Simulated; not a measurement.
## Liquid 72SiO2-16K2O-12SrO (mol %) at 1500 K (92 atoms): cost and accuracy of settings

Aim: see how far forces, energy, pressure and gap of liquid 72SiO2-16K2O-12SrO (mol %) at 1500 K (92 atoms) move when the settings change, and what each change costs. A setting counts as converged where the r.m.s. difference of forces stays under 1 % of the r.m.s. force.

Program: an electronic-structure code. Level of theory: Kohn-Sham DFT, PBE, PAW (set soft_2), plane waves. Results are calculated unless marked as measured.

## (1) The structure

The cell holds 92 atoms: 23 Si, 10 K, 4 Sr and 55 O. Its edges and angles: a = 11.292 Å, b = 11.292 Å, c = 11.292 Å, α = 90.0°, β = 90.0°, γ = 90.0°. 92 atoms (23 Si, 10 K, 4 Sr, 55 O) placed at random at 2.62 g/cm³, melted at 4000 K for 10 ps at fixed volume with the Morse and Coulomb pair potential with partial charges (Pedone, Malavasi, Menziani, Cormack and Segre, J. Phys. Chem. B 110, 11780 (2006)). Snapshot at the end of a hold of 10 ps at 1500 K and fixed volume.

Limits known from the start: The starting topology of bonds comes from the classical model, and needn't be the one that DFT or experiment would give. Sampling is at Γ alone, for a cell whose shortest periodic width is 11 Å.

## (2) Plane-wave single point

This run is the reference for what follows, at a cutoff of 420 eV.

input.yaml reads:

```yaml
crystal:
  lattice:
    - [11.2919, 0.0, 0.0]
    - [0.0, 11.2919, 0.0]
    - [0.0, 0.0, 11.2919]
  atoms:
    - { symbol: Si, position: [0.86682, 0.06474, 0.92956] }
    - { symbol: Si, position: [0.61863, 0.5154, 0.8635] }
    - { symbol: Si, position: [0.68101, 0.24884, 0.93725] }
    - { symbol: Si, position: [0.38264, 0.36384, 0.72846] }
    - { symbol: Si, position: [0.68264, 0.36166, 0.5076] }
    - { symbol: Si, position: [0.30517, 0.40835, 0.28923] }
    - { symbol: Si, position: [0.16482, 0.58746, 0.14257] }
    - { symbol: Si, position: [0.85781, 0.30037, 0.30164] }
    - { symbol: Si, position: [0.88995, 0.5555, 0.1904] }
    - { symbol: Si, position: [0.80358, 0.51487, 0.68816] }
    - { symbol: Si, position: [0.12186, 0.04431, 0.55857] }
    - { symbol: Si, position: [0.47365, 0.10985, 0.82786] }
    - { symbol: Si, position: [0.12297, 0.79922, 0.5161] }
    - { symbol: Si, position: [0.57459, 0.28638, 0.20386] }
    - { symbol: Si, position: [0.34197, 0.78782, 0.20813] }
    - { symbol: Si, position: [0.45103, 0.49791, 0.51244] }
    - { symbol: Si, position: [0.66658, 0.8457, 0.37564] }
    - { symbol: Si, position: [0.5806, 0.12958, 0.42158] }
    - { symbol: Si, position: [0.51056, 0.76266, 0.95389] }
    - { symbol: Si, position: [0.87514, 0.67649, 0.44711] }
    - { symbol: Si, position: [0.38957, 0.00962, 0.59162] }
    - { symbol: Si, position: [0.4015, 0.76487, 0.4563] }
    - { symbol: Si, position: [0.10218, 0.2773, 0.40964] }
    - { symbol: K, position: [0.03676, 0.33345, 0.74081] }
    - { symbol: K, position: [0.29154, 0.1449, 0.18168] }
    - { symbol: K, position: [0.19212, 0.91695, 0.8661] }
    - { symbol: K, position: [0.59335, 0.80204, 0.65753] }
    - { symbol: K, position: [0.96881, 0.08392, 0.17796] }
    - { symbol: K, position: [0.8895, 0.86468, 0.66423] }
    - { symbol: K, position: [0.92247, 0.42376, 0.96107] }
    - { symbol: K, position: [0.10776, 0.54944, 0.65919] }
    - { symbol: K, position: [0.19362, 0.16975, 0.879] }
    - { symbol: K, position: [0.85892, 0.16372, 0.65342] }
    - { symbol: Sr, position: [0.29131, 0.62374, 0.79226] }
    - { symbol: Sr, position: [0.57706, 0.5753, 0.2083] }
    - { symbol: Sr, position: [0.58246, 0.97259, 0.11166] }
    - { symbol: Sr, position: [0.81407, 0.7695, 0.9933] }
    - { symbol: O, position: [0.7687, 0.80366, 0.44684] }
    - { symbol: O, position: [0.54921, 0.78937, 0.44462] }
    - { symbol: O, position: [0.79566, 0.04083, 0.0466] }
    - { symbol: O, position: [0.36734, 0.44531, 0.40447] }
    - { symbol: O, position: [0.43408, 0.77999, 0.83863] }
    - { symbol: O, position: [0.21175, 0.28925, 0.32423] }
    - { symbol: O, position: [0.55967, 0.18262, 0.28103] }
    - { symbol: O, position: [0.32691, 0.92982, 0.23278] }
    - { symbol: O, position: [0.78885, 0.18174, 0.31127] }
    - { symbol: O, position: [0.61788, 0.26711, 0.07193] }
    - { symbol: O, position: [0.26011, 0.39546, 0.78132] }
    - { symbol: O, position: [0.39832, 0.23898, 0.76275] }
    - { symbol: O, position: [0.99638, 0.26099, 0.32274] }
    - { symbol: O, position: [0.82045, 0.20119, 0.90054] }
    - { symbol: O, position: [0.26163, 0.03449, 0.59048] }
    - { symbol: O, position: [0.40971, 0.63959, 0.53806] }
    - { symbol: O, position: [0.39546, 0.06387, 0.9375] }
    - { symbol: O, position: [0.2217, 0.71294, 0.18343] }
    - { symbol: O, position: [0.614, 0.85324, 0.94737] }
    - { symbol: O, position: [0.02045, 0.56315, 0.15096] }
    - { symbol: O, position: [0.4165, 0.69212, 0.30558] }
    - { symbol: O, position: [0.42672, 0.7798, 0.07948] }
    - { symbol: O, position: [0.48705, 0.45732, 0.79934] }
    - { symbol: O, position: [0.80109, 0.58677, 0.09792] }
    - { symbol: O, position: [0.5866, 0.61172, 0.96226] }
    - { symbol: O, position: [0.08997, 0.9269, 0.48432] }
    - { symbol: O, position: [0.88572, 0.41118, 0.21272] }
    - { symbol: O, position: [0.88199, 0.62856, 0.31521] }
    - { symbol: O, position: [0.66809, 0.39016, 0.23451] }
    - { symbol: O, position: [0.00694, 0.05923, 0.96943] }
    - { symbol: O, position: [0.13374, 0.75761, 0.653] }
    - { symbol: O, position: [0.41206, 0.40442, 0.61201] }
    - { symbol: O, position: [0.66658, 0.82503, 0.2417] }
    - { symbol: O, position: [0.25384, 0.77106, 0.45101] }
    - { symbol: O, position: [0.45908, 0.10967, 0.48478] }
    - { symbol: O, position: [0.5857, 0.16286, 0.86331] }
    - { symbol: O, position: [0.44845, 0.35139, 0.22402] }
    - { symbol: O, position: [0.58651, 0.45973, 0.47506] }
    - { symbol: O, position: [0.10482, 0.39064, 0.49405] }
    - { symbol: O, position: [0.80772, 0.3813, 0.44006] }
    - { symbol: O, position: [0.45388, 0.04309, 0.71767] }
    [... 8 atom lines left out ...]
    - { symbol: O, position: [0.74499, 0.39313, 0.64235] }
    - { symbol: O, position: [0.63442, 0.23988, 0.4904] }
    - { symbol: O, position: [0.804, 0.59912, 0.55978] }
    - { symbol: O, position: [0.68707, 0.38482, 0.91143] }
    - { symbol: O, position: [0.40212, 0.88818, 0.5653] }
    - { symbol: O, position: [0.63712, 0.99494, 0.42194] }
kpoints:
  mp_grid: { grid: [1, 1, 1] }
hamiltonian:
  xc: pbe
scf:
  occupations: { method: fixed }
output:
  forces: true
  stress: true
  populations: true
  dos:
    method: { smearing: { sigma: 0.08 } }
    de: 0.1
    projected: { site_lists: { K: [K], O: [O], Si: [Si], Sr: [Sr] } }
  eigenvalues: true
  write_density: true
  write_potential: true
  volumetric_format: npy
  elf: true
```

Started as:

```console
dft run input.yaml --threads 8 --pin off --max-ram 15872MiB --backend cpu --events-out ev --progress --plain --runs-dir out
```

Numbers of over 12 decimals in the logs are rounded to 6 here.

The program printed:

```text
Engine: dft, aarch64-unknown-linux-gnu
Pseudopotentials: kind: paw
Pseudopotential: Si, paw, valence charge 4, recommended cutoff 420 eV (normal), Si.paw
Pseudopotential: K, paw, valence charge 9, recommended cutoff 420 eV (normal), K.paw
Pseudopotential: Sr, paw, valence charge 10, recommended cutoff 420 eV (normal), Sr.paw
Pseudopotential: O, paw, valence charge 6, recommended cutoff 420 eV (normal), O.paw
[... 5 lines on functional and potentials left out ...]
Crystal: 92 atoms, lattice volume = 1439.796 Å³
Basis set: ecut = 420 eV, 28257 PW (Γ), exchange–correlation on 160×160×160 points (8 copies of the dense FFT grid, shifted against one another)
Bands: 368, of which v1, the nominal top of the filled ones, is band 276 counted from 1 (275 counted from 0)
Symmetry: 1 space group operations
Space group: P1 (ITA 1), of the structure as read, at distance tolerance 1.1e-4 Å
k-points: 1
[... 9 lines on functional and potentials left out ...]
Initial density: superposition of atomic densities (neutral atoms: chi_scale 0, normalization atom), corrected by the library's trained network
Initial wavefunctions: pseudopotential atomic-orbital guess
Functional: x = pbe(κ = 0.804, μ = 0.219515), c = pbe(β = 0.066725)
SCF iter   1: F=—  HF=-75463.470098 eV  |F-HF|=—  |Δ(HF+E_count)|=         —  Δρ=2.89e-3  dr2=2.31e-1  ethr=1.77e-3  ⟨swp⟩=5.0  Hψ=1451  notcnv=0  defer=89
preconditioner: auto → Resta (q_TF=auto, 2.325 Å⁻¹)  ε∞=3.1  [insulator: Δε(μ)=2.094 eV  Ē_g=15.315 eV  n_scr=304 (ndim 8)  ℏωp=22.4 eV  f_vac=0.169  ε∞_Penn≈3.1]
SCF iter   2: F=—  HF=-75463.439606 eV  |F-HF|=—  |Δ(HF+E_count)|=   3.05e-2  Δρ=1.60e-3  dr2=5.78e-2  ethr=4.19e-5  ⟨swp⟩=3.0  Hψ=636  notcnv=0  defer=90
SCF iter   3: F=—  HF=-75463.433714 eV  |F-HF|=—  |Δ(HF+E_count)|=   5.89e-3  Δρ=8.20e-4  dr2=1.87e-2  ethr=1.05e-5  ⟨swp⟩=3.0  Hψ=496  notcnv=0  defer=90
SCF iter   4: F=—  HF=-75463.430815 eV  |F-HF|=—  |Δ(HF+E_count)|=   2.90e-3  Δρ=2.81e-4  dr2=1.52e-3  ethr=3.38e-6  ⟨swp⟩=3.0  Hψ=500  notcnv=0  defer=90
SCF iter   5: F=—  HF=-75463.431053 eV  |F-HF|=—  |Δ(HF+E_count)|=   2.38e-4  Δρ=1.70e-4  dr2=3.89e-4  ethr=2.75e-7  ⟨swp⟩=2.0  Hψ=648  notcnv=0  defer=90
SCF iter   6: F=—  HF=-75463.431111 eV  |F-HF|=—  |Δ(HF+E_count)|=   5.78e-5  Δρ=4.88e-5  dr2=3.88e-5  ethr=7.04e-8  ⟨swp⟩=2.0  Hψ=528  notcnv=0  defer=90
SCF iter   7: F=—  HF=-75463.428624 eV  |F-HF|=—  |Δ(HF+E_count)|=   2.49e-3  Δρ=2.81e-5  dr2=1.11e-5  ethr=7.03e-9  ⟨swp⟩=2.0  Hψ=555  notcnv=0  defer=90
SCF iter   8: F=—  HF=-75463.428629 eV  |F-HF|=—  |Δ(HF+E_count)|=   5.12e-6  Δρ=1.04e-5  dr2=1.79e-6  ethr=2.01e-9  ⟨swp⟩=2.0  Hψ=505  notcnv=0  defer=90
SCF iter   9: F=—  HF=-75463.428631 eV  |F-HF|=—  |Δ(HF+E_count)|=   1.73e-6  Δρ=4.49e-6  dr2=3.28e-7  ethr=3.24e-10  ⟨swp⟩=2.0  Hψ=500  notcnv=0  defer=90
SCF iter  10: F=—  HF=-75463.428631 eV  |F-HF|=—  |Δ(HF+E_count)|=   2.71e-7  Δρ=2.65e-6  dr2=1.02e-7  ethr=1.81e-11  ⟨swp⟩=26.0  Hψ=4073  notcnv=0
SCF iter  11: F=-75463.428631 eV  HF=-75463.428631 eV  |F-HF|=1.46e-8  |Δ(HF+E_count)|=   6.53e-8  Δρ=7.59e-7  dr2=1.14e-8  ethr=1.81e-11  ⟨swp⟩=12.0  Hψ=2709  notcnv=0
SCF 1 converged in 11 iterations: F = -75463.428631 eV  dr2 = 1.14e-8
  greatest PAW one-centre occupation: 0.988 electrons in one spin orbital (limit 2), on the K atom at site 30 (counted from 0), in its partial waves of l = 0
WARN: The input density's exchange-correlation potential varies sharply where the density is thin. Do not read a vacuum level from v_tot or v_xc, or from such a field of the output density. On a cell that repeats whose density bears no net charge and no dipole along the vacuum's axis use v_es (v_loc + v_h of the components); [...]
SCF converged after 11 iterations
Free energy (F): -75463.428631 eV
Harris-Foulkes:  -75463.428631 eV  (|F-HF|=1.46e-8)
Internal energy: -75463.428631 eV  (E = F + TS)
E sigma→0 (E₀):  -75463.428631 eV
Fermi energy:    4.884157 eV
--- Per-component energies (eV) ---
  E_band       = -3034.605492
  E_kinetic    = 14409.939927
  E_local      = -39691.649673  (includes V_loc(G=0)·N_el)
  E_nonlocal   = 4152.941881
  E_hartree    = 14633.552555
  E_xc         = -7439.706285
  E_vxc        = -8639.386713  (∫ρ·V_xc dr)
  E_paw        = -39138.326294  (= ΣΔE_a)
  E_vpaw       = -2533.693841  (= ΣTr[D̂ρ^β])
  E_aug_tail   = 0.139695  (compensation charges beyond the density's cutoff)
  E_ewald      = -22390.320437
  E_smearing   = -0.000000  (= −TS)
  E_closure    = 0.000000  (closes the sum)
  Σ components = -75463.428631   (vs F -75463.428631, Δ=0.00e0)
--- Forces (eV/Å), atoms counted from 1 ---
  atom   1  Si     3.69414446     5.94119950     9.32139966
  atom   2  Si    -3.49177297    -3.77954320    -1.50390948
  atom   3  Si    -0.71465638    -2.58171437     1.91881653
  atom   4  Si    -0.30528096     1.88374960     9.07924977
  atom   5  Si     5.51216241     4.75838427    -0.43299947
  atom   6  Si     0.28717142    -4.46851416     0.00627978
  atom   7  Si    -0.86621056     0.84678863     0.90131270
  atom   8  Si    -1.61672372     2.55609137     3.40711026
  atom   9  Si     0.96273618    -3.89943732     5.25288514
  atom  10  Si    -3.14101845     2.58357653    -2.78421476
  atom  11  Si     3.31293814     0.08815686    -2.29448311
  atom  12  Si    -8.90678472     2.56936462     3.21203232
  atom  13  Si     2.66696775    -4.70316093     0.93030838
  atom  14  Si     2.91842829     7.48750774    -1.86819988
[...]
atom  91  O      2.27822103   -12.96132190    -3.38675864
  atom  92  O      1.35414254    -0.54516114    -0.76185224
  max |Σ_I F_I| component: 3.45e-5 eV/Å
--- Stress (GPa, compression-positive) ---
        6.427998       0.868144       2.409660
        0.868145       7.178510       1.451516
        2.409663       1.451516       9.449797
  P = ⅓ Tr σ = 7.6854 GPa (76.854 kbar)
--- Band table (eV) ---
  k-point 0: bands = ["-30.9956", "-30.5626", "-29.5485", "-29.0747", [... 352 levels ...], "12.3709", "12.4066", "12.4904", "12.5128", "12.5451", "12.5774", "12.6071", "12.6369", "12.6555", "12.7287", "12.7437", "12.7954"]
--- Löwdin populations: 92 sites ---
  site symbol       q [e]
     0     Si      2.4190
     1     Si      2.3318
     2     Si      2.2629
[...]
91      O      6.8158
  spilling = 0.012401 (of n_electrons = 552.000000)
```

Wall time 15 s (8 threads of Arm Neoverse V2, shared host); peak memory 1.8 GiB; 1.9 min of CPU time.

The program notes that the exchange-correlation potential is rough where the density is thin.

The run gave:

| Item | Value |
| --- | --- |
| free energy | -75463.4286 eV |
| free energy per atom | -820.2547 eV/atom |
| SCF cycles | 11 |
| pressure | 7.685 GPa |
| r.m.s. force component | 2.96 eV/Å |
| longest force | 14.53 eV/Å |
| Fermi energy | 4.884 eV |
| gap (highest filled to lowest empty level) | 1.71 eV |
| spilling of the projection | 0.0124 |

The r.m.s. force component of 3.0 eV/Å and the pressure of 7.7 GPa set the scale for the differences below.

## (3) Support functions low

The cell is solved in localised support functions.

This step: Kohn-Sham DFT, PBE, PAW (set soft_2), localised support functions (low).

input.yaml, the sections that differ from step 2:

```yaml
scf:
  occupations: { method: fixed }
  eigensolver: { kind: { support_functions: { accuracy: low } } }
  max_iter: 150
output:
  forces: true
  stress: true
  populations: true
  dos:
    method: { smearing: { sigma: 0.15 } }
    de: 0.1
    projected: { site_lists: { K: [K], O: [O], Si: [Si], Sr: [Sr] } }
  eigenvalues: true
# crystal, kpoints, hamiltonian: as in step 2
```

The program printed:

```text
Warning: scf.eigensolver.kind.support_functions: disabling space-group detection — the functions' gradient is summed over unrotated k-points, so no spatial operation reduces the k-mesh or symmetrises the density; time reversal is kept, so that k and −k are solved as one point where they differ and the mesh holds both, and exact exchange and, on two spinor components, a DFT+U term hold to it where the run has them: [...]
settings of this run that can trade accuracy for cost: scf.eigensolver.kind.support_functions; scf.eigensolver.kind.support_functions.accuracy: low [...]
[...]
Crystal: 92 atoms, lattice volume = 1439.796 Å³
Basis set: ecut = 420 eV, 28257 PW (Γ), exchange–correlation on 180×180×180 points (8 copies of the dense FFT grid, shifted against one another)
Bands: 332, of which v1, the nominal top of the filled ones, is band 276 counted from 1 (275 counted from 0)
Symmetry: 1 space group operations
k-points: 1
[...]
SCF iter   1: F=—  HF=-75450.171187 eV  |F-HF|=—  |Δ(HF+E_count)|=         —  Δρ=9.35e-2  dr2=1.47e2  ethr=1.00e-1
[...]
SCF iter  13: F=—  HF=-75463.787518 eV  |F-HF|=—  |Δ(HF+E_count)|=   2.39e-3  Δρ=3.76e-5  dr2=2.16e-5  ethr=1.83e-8  κ⁻¹=4.7e-5(r=7)
SCF iter  14: F=-75463.789513 eV  HF=-75463.789513 eV  |F-HF|=2.92e-7  |Δ(HF+E_count)|=   2.00e-3  Δρ=1.40e-5  dr2=3.82e-6  ethr=3.91e-9
SCF 1 converged in 14 iterations: F = -75463.823293 eV  dr2 = 3.82e-6
[...]
output.dos: on the support functions the solved levels are converged up to 5.446 eV from the Fermi level, so that the curves end at 4.568 eV, below the run's highest bands: a larger scf.n_extra_bands or scf.max_iter (beside forces or a stress its default or more) can extend them
SCF converged after 14 iterations
Stability not checked: this state was not tested for a lower state beside it, because the mixer in use, unlike msr1, does not test its closes by its own steps (another_mixer; see scf.mixing.algorithm and scf.lower_state_search)
Free energy (F): -75463.823293 eV
[...]
Internal energy: -75463.823293 eV  (E = F + TS)
E sigma→0 (E₀):  -75463.823293 eV
Fermi energy:    4.884851 eV
[...]
Σ components = -75463.823293   (vs F -75463.823293, Δ=0.00e0)
--- Forces (eV/Å), atoms counted from 1 ---
  atom   1  Si     3.69395517     5.93860766     9.31902522
  atom   2  Si    -3.49155445    -3.77901279    -1.50362222
  atom   3  Si    -0.71427184    -2.58214015     1.91998560
  atom   4  Si    -0.30441026     1.88447244     9.07801986
[...]
atom  92  O      1.35444789    -0.54620084    -0.76203889
  max |Σ_I F_I| component: 3.33e-3 eV/Å
--- Stress (GPa, compression-positive) ---
        6.431108       0.867615       2.409999
        0.867616       7.180080       1.450550
        2.410002       1.450551       9.452127
  P = ⅓ Tr σ = 7.6878 GPa (76.878 kbar)
--- Band table (eV) ---
[...]
--- Löwdin populations: 92 sites ---
  site symbol       q [e]
     0     Si      2.4195
     1     Si      2.3324
     2     Si      2.2634
[...]
91      O      6.8152
  spilling = 0.012433 (of n_electrons = 552.000000)
[...]
```

Wall time 1.8 min (8 threads); peak memory 4.1 GiB; 14 min of CPU time.

The program notes that the band table was not solved further than the SCF left it and it switched symmetry off.

Keys that differ from the reference: support_functions.accuracy = "low" and scf.max_iter = 150.

Forces differ from the reference by 0.83 meV/Å r.m.s., 0.028 % of their size, well within a tolerance of 1 %; the energy by -4.3 meV/atom. It took 1.8 min and 14 cycles; the reference's time can't be set against it, since the two runs asked for unlike analyses.

## (4) Cutoff 500 eV

The basis is enlarged, to see how much basis error the reference still holds. It goes from 420 to 500 eV.

This step: Kohn-Sham DFT, PBE, PAW (set soft_2), plane waves.

input.yaml, the sections that differ from step 3:

```yaml
scf:
  occupations: { method: fixed }
output:
  forces: true
  stress: true
  populations: true
  dos:
    method: { smearing: { sigma: 0.1 } }
    de: 0.1
    projected: { site_lists: { K: [K], O: [O], Si: [Si], Sr: [Sr] } }
  eigenvalues: true
basis:
  ecutwfc: "500 eV"
# crystal, kpoints, hamiltonian: as in step 3
```

The program printed:

```text
[...]
Crystal: 92 atoms, lattice volume = 1439.796 Å³
Basis set: ecut = 500 eV, 36377 PW (Γ), exchange–correlation on 180×180×180 points (8 copies of the dense FFT grid, shifted against one another)
Bands: 368, of which v1, the nominal top of the filled ones, is band 276 counted from 1 (275 counted from 0)
Symmetry: 1 space group operations
[...]
k-points: 1
[...]
SCF iter   1: F=—  HF=-75463.724394 eV  |F-HF|=—  |Δ(HF+E_count)|=         —  Δρ=2.98e-3  dr2=2.32e-1  ethr=1.77e-3  ⟨swp⟩=5.0  Hψ=1451  notcnv=0  defer=89
[...]
SCF iter  10: F=—  HF=-75463.686636 eV  |F-HF|=—  |Δ(HF+E_count)|=   2.75e-7  Δρ=2.63e-6  dr2=1.01e-7  ethr=1.81e-11  ⟨swp⟩=21.0  Hψ=2782  notcnv=0
SCF iter  11: F=-75463.686636 eV  HF=-75463.686636 eV  |F-HF|=1.45e-8  |Δ(HF+E_count)|=   7.08e-8  Δρ=7.82e-7  dr2=1.18e-8  ethr=1.81e-11  ⟨swp⟩=5.0  Hψ=1156  notcnv=0
SCF 1 converged in 11 iterations: F = -75463.686636 eV  dr2 = 1.18e-8
[...]
SCF converged after 11 iterations
Free energy (F): -75463.686636 eV
[...]
Internal energy: -75463.686636 eV  (E = F + TS)
E sigma→0 (E₀):  -75463.686636 eV
Fermi energy:    4.884284 eV
[...]
Σ components = -75463.686636   (vs F -75463.686636, Δ=0.00e0)
--- Forces (eV/Å), atoms counted from 1 ---
  atom   1  Si     3.69402561     5.94124538     9.32141637
  atom   2  Si    -3.49178809    -3.77992349    -1.50378090
  atom   3  Si    -0.71431536    -2.58196914     1.91863705
  atom   4  Si    -0.30512199     1.88383727     9.07922248
[...]
atom  92  O      1.35482297    -0.54662078    -0.76151090
  max |Σ_I F_I| component: 3.66e-5 eV/Å
--- Stress (GPa, compression-positive) ---
        6.436688       0.867864       2.409397
        0.867865       7.187538       1.450770
        2.409399       1.450770       9.457466
  P = ⅓ Tr σ = 7.6939 GPa (76.939 kbar)
--- Band table (eV) ---
[...]
--- Löwdin populations: 92 sites ---
  site symbol       q [e]
     0     Si      2.4198
     1     Si      2.3327
     2     Si      2.2638
[...]
91      O      6.8149
  spilling = 0.012454 (of n_electrons = 552.000000)
```

Elapsed: 16 s, on 8 threads; peak memory 2.3 GiB; 2 min of CPU time.

Forces differ from the reference by 0.74 meV/Å r.m.s., 0.025 % of their size, well within a tolerance of 1 %; the energy by -2.8 meV/atom.

[end of part 1 of 2]

[Logs are printed without paths, hosts, clocks, repeated set-up lines and the standing remarks that a program may print on its own settings, such as how far it seeks lower states.]

[Hosts, paths, dates, database ids (printed as entryN), source tags and the programs' standing remarks are cut or masked in the printed files.]
